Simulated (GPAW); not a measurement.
Planning a run of GPAW 26.7.0 on Ga2O3 (C2/m). The input:

```python
import json
import numpy as np
from gpaw.mpi import world
from gpaw import GPAW

calc = GPAW('gs.gpw').fixed_density(kpts={'size': (8, 8, 4), 'gamma': True},
    nbands=133,
    convergence={'bands': 114},
    txt='nscf.txt')
calc.write('full.gpw', mode='all')
res = {}
kpts = calc.get_ibz_k_points()
res['kpts'] = kpts
res['eigenvalues'] = [calc.get_eigenvalues(kpt=k) for k in range(len(kpts))]
res['n_electrons'] = calc.get_number_of_electrons()

if world.rank == 0:
    with open('result.json', 'w') as f:
        json.dump(res, f, default=lambda x: x.tolist())
```

```sh
mpirun -n 8 gpaw python run.py
```

The stored states that it reads are on a 8×8×4 mesh. The structure is monoclinic, space group C2/m (No. 12). Conventional cell: a = 12.214 Å, b = 3.037 Å, c = 5.798 Å, α = 90.00°, β = 103.83°, γ = 90.00°. Nearest to Ga lie 4 O at 1.83 to 1.86 Å. Nearest to Ga lie 6 O at 1.94 to 2.07 Å. O has 3 Ga at 1.83 to 1.94 Å nearest. Nearest to O lie 4 Ga at 1.86 to 2.07 Å. O has 3 Ga at 1.83 to 1.94 Å nearest. Farther neighbours and most contacts between anions are not listed.

Q: How long will it take on 8 MPI ranks of Arm Neoverse V2, shared host, and how much memory?

It took 2.5 min; on shared hardware allow 74 s to 4.9 min. Peak host memory was 2.8 GiB.

[Paths, hosts, dates, memory and timing lines, banners, echoed tables and standing remarks are left out of the program output.]

[Logs are printed without paths, hosts, clocks, repeated set-up lines and the standing remarks that a program may print on its own settings, such as how far it seeks lower states.]

[Runs of the session that timed out or met a known fault of the program may be left out.]

[Hosts, paths, dates, database ids (printed as entryN), source tags and the programs' standing remarks are cut or masked in the printed files.]
